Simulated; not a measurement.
# The interstitial Mg_i (void) in ZnS (F-43m) at charge +2, part 2 of 2

How does the lattice of ZnS (F-43m) respond to Mg_i (void) at charge +2, and which states lie at the filling edge? The model is a cell of 54 host atoms with 1 Mg put in.

Plane-wave PAW DFT, r2SCAN; relaxation and single points of a defect supercell at fixed charge in a uniform background.

So far: Set-up; Geometry, r2SCAN.

## 3. Levels and charges at this geometry

Level of this step: plane-wave PAW DFT, r2SCAN; single point of a charged defect supercell on the structure relaxed with r2SCAN; PAW set soft_1.

Defect states can disperse in a cell of this size, so the energy is taken again at a 2×2×2 shifted mesh, on the relaxed structure. This run also reports how far each state near the gap is spread.

The sampling is now a 2×2×2 shifted mesh.

The input, qp2.point/input.yaml:

```yaml
crystal:
  checkpoint: "../qp2.relax.run"
  host: checkpoint
total_charge: 2
basis:
  ecutwfc: 500
  xc_grid: 2
hamiltonian:
  xc: r2scan
  pseudopotentials: { kind: paw, paw: { folder: soft_1 } }
kpoints:
  mp_grid: { grid: [2, 2, 2], shift: [0.5, 0.5, 0.5] }
scf:
  occupations: { method: fermi_dirac, width: 0.01 }
  max_iter: 60
output:
  forces: true
  eigenvalues: true
  charged_corrections:
    epsilon: 6.09
    static_epsilon: 9.21
    defect_position: [0.083333, 0.75, 0.75]
  eigenstates: { localisation: true }
  populations: true
checkpoint:
  read: "../qp2.relax.run"
  write: "../qp2.point.run"
  compress: false
  write_wavefunctions: false
  write_every: 100000
```

The run is started by

```
$ dft run input.yaml --threads 4 --pin off --max-ram 15073MiB --backend cpu --events-out ev --progress --plain --runs-dir out
```

Numbers of over 12 decimals in the logs are rounded to 6 here.

What it wrote:

```text
[...]
crystal.checkpoint: the structure is that of <dir>, a `relax` run, at its step 6: its result, under r2scan at a charge of 2 e; 55 atoms read, 0 with a starting moment; crystal.structure_sha256 for this input is
[...]
Crystal: 55 atoms, lattice volume = 1057.178 Å³
Basis set: ecut = 500 eV, 26813 PW (Γ), exchange–correlation on 180×180×180 points (8 copies of the dense FFT grid, shifted against one another)
Bands: 302, of which v1, the nominal top of the filled ones, is band 247 counted from 1 (246 counted from 0)
Symmetry: 1 space group operations
[...]
k-points: 4 of 8 (time reversal used)
[...]
Stability of the state it starts from, as read at its close in the unpolarized treatment: not read negative (Ritz values of 1 − χ₀K, real part plus size of imaginary part, from 0.96 to 1.6, by its mixing steps under no symmetry)
[...]
SCF iter   8: F=-116243.417182 eV  HF=-116243.417182 eV  |F-HF|=2.53e-8  |Δ(HF+E_count)|=   8.48e-8  Δρ=1.98e-6  dr2=2.56e-8  dr2_τ=7.00e-10  ethr=2.02e-11  ⟨swp⟩=19.5  Hψ=8395  notcnv=0
SCF 1 converged in 8 iterations: F = -116243.417182 eV  dr2 = 2.56e-8
[...]
SCF converged after 8 iterations
Free energy (F): -116243.417182 eV
[...]
Internal energy: -116243.417182 eV  (E = F + TS)
E sigma→0 (E₀):  -116243.417182 eV
Fermi energy:    7.247463 eV
[...]
--- Forces (eV/Å), atoms counted from 1 ---
  atom   1  Zn     0.01941200     0.02463682     0.02535981
  atom   2  S     -0.02208931    -0.02969958    -0.03209457
  [... 2 atoms left out ...]
  atom   5  Zn     0.03379277     0.01164331     0.03420295
  [... 6 atoms left out ...]
  atom  12  S     -0.03366066     0.02313700    -0.02854549
  atom  13  Zn     0.03948841     0.03330998     0.01244474
  [... 2 atoms left out ...]
  atom  16  S     -0.03345255    -0.03339637     0.01849709
  atom  17  Zn     0.02184019     0.02043619     0.02264774
  [... 17 atoms left out ...]
  atom  35  Zn     0.01484808     0.03947017     0.03570316
  [... 12 atoms left out ...]
  atom  48  S     -0.03174285    -0.03218099    -0.08254236
  [... 3 atoms left out ...]
  atom  52  S     -0.03397738    -0.08151046    -0.03108654
  [... 1 atom left out ...]
  atom  54  S      0.02242592    -0.03233182    -0.03587836
  atom  55  Mg     0.00667180     0.00431149     0.00792900
  max |Σ_I F_I| component: 1.77e-3 eV/Å
--- Charged-cell corrections in eV (Makov–Payne, q = +2.000 e, ε = 6.090 of the electrons, 9.210 with the ions) ---
[...]
E_corr1          = +1.340772  (monopole, q²α_M/2εL)
  F Makov-Payne    = n/a  (the rows are of the electrons' constant alone; dft place-levels tells what screens the charge)
[...]
--- Band table (eV) ---
[...]
[... further k-points left out ...]
--- Löwdin populations: 55 sites ---
  site symbol       q [e]
     0     Zn     10.6701
     1      S      7.1117
  [... 2 atoms left out ...]
     4     Zn     10.6937
  [... 6 atoms left out ...]
    11      S      7.1343
    12     Zn     10.6938
  [... 2 atoms left out ...]
    15      S      7.1341
    16     Zn     10.6953
  [... 17 atoms left out ...]
    34     Zn     10.6938
  [... 12 atoms left out ...]
    47      S      7.1345
  [... 3 atoms left out ...]
    51      S      7.1346
  [... 1 atom left out ...]
    53      S      7.1344
    54     Mg      8.5611
  spilling = 0.010500 (of n_electrons = 494.000000)
```

Elapsed: 3.1 min, on 4 threads of Arm Neoverse V1, shared host; peak memory 7.1 GiB.

Reading the cycles: dr2 is the Hartree energy of the density residual (eV), the measure of convergence; HF is the Harris–Foulkes estimate of the energy, which meets the free energy F at convergence.

Under r2SCAN at a 2×2×2 shifted mesh the largest force component on this structure is 0.08 eV/Å.

States next to the filling edge at the first k-point, on the run's own zero (eigenstates.tsv). The participation number counts the atoms that a state is spread over, of 55; bands count from 0.

```tsv
spin	band	energy (eV)	occupation	participation	largest share on	share
both	241	5.120	2.00	33.9	S4	0.04
both	242	5.220	2.00	33.7	S20	0.07
both	243	5.276	2.00	39.6	S38	0.05
both	244	5.276	2.00	39.6	S22	0.05
both	245	5.705	2.00	36.4	S20	0.06
both	246	5.705	2.00	36.4	S20	0.06
both	247	8.783	0.00	49.1	Mg55	0.03
both	248	9.425	0.00	30.7	Zn35	0.07
both	249	9.590	0.00	23.7	Mg55	0.10
both	250	9.699	0.00	38.5	Zn27	0.04
both	251	9.813	0.00	28.8	Zn13	0.09
```

Under r2SCAN at the first k-point of a 2×2×2 shifted mesh, the highest filled state is spread over 36 of 55 atoms, and the lowest empty one, 3.08 eV above it, is spread over 49 of 55 atoms.

Valence electrons by atom (Löwdin), nearest atoms first, with the excess over far atoms of the same element, which can also hold differences between inequivalent host sites (the log counts sites from 0):

```tsv
atom	distance from the centre (Å)	electrons	excess
Mg55	0.01	8.561	-
Zn13	2.60	10.694	0.029
Zn5	2.60	10.694	0.029
Zn35	2.61	10.694	0.029
Zn17	2.62	10.695	0.030
S54	2.63	7.134	0.025
S48	2.63	7.135	0.025
S52	2.64	7.135	0.025
```

From the caveats of place-levels on the r2SCAN run of this state at a 2×2×2 shifted mesh, each cut to its opening words:

- charge +2: it parts from the run at its places by a charge that spreads by about 2.8 Å along one vector (1.6 Å or more is wide), by its potential at epsilon 6.09, taken [...]
- charge +2: its alignment with the host at atomic sites is doubtful: the mean over the far sites moves by -0.0774 eV from their farther parts to their nearer, more than [...]

## 4. Outcome

| Property | Result |
| --- | --- |
| charge | +2 |
| total moment | none, the run has no spin polarisation |
| energy gained in the first finished relaxation of this state as set up | 2.62 eV, from the start as set up |
| largest displacement from the places given at the start | 0.28 Å |
| neighbours of Mg55 | Zn 2.60, Zn 2.61, Zn 2.61, Zn 2.61, S 2.63, S 2.63, S 2.63, S 2.64, S 2.64, S 2.64 Å |
| highest filled state at the first k-point | spread over 36 of 55 atoms |
| lowest empty state at the first k-point | 3.08 eV above it, spread over 49 of 55 atoms |

What this shows: At charge +2 the cell relaxes by 2.62 eV from its start (a figure that depends in part on that start) in its first finished relaxation; after the last one (r2SCAN) atoms stand up to 0.28 Å from the places given at the start; at the first k-point the highest filled state is spread over 36 of 55 atoms and the lowest empty one lies 3.08 eV above it. place-levels (r2SCAN) holds charge +2 at 0 μB, and puts (+2/+1) at 2.70 eV (with band filling) above the valence top, with a gap of 2.70 eV. The energy fell by 2.623 eV from the randomly displaced start; against the sites as typed, Zn17 ends farthest off, by 0.28 Å, once the mean shift is taken out. Against a neutral run at the same places, place-levels reads the difference in charge as wide (2.76 Å where it is widest against the cell, wide from 1.62 Å); the carrier so read can be that of either run. What this leaves open: r2SCAN makes the gap too small and tends to spread out bound carriers.

[Logs are printed without paths, hosts, clocks, repeated set-up lines and the standing remarks that a program may print on its own settings, such as how far it seeks lower states.]

[Hosts, paths, dates, database ids (printed as entryN), source tags and the programs' standing remarks are cut or masked in the printed files.]

[A defect's name tells the site on which it was built; relaxed atoms can leave that site.]

[For some hosts the program warned that the k-mesh of the response run may be too coarse for force constants and the static dielectric constant; such warnings are not shown here.]
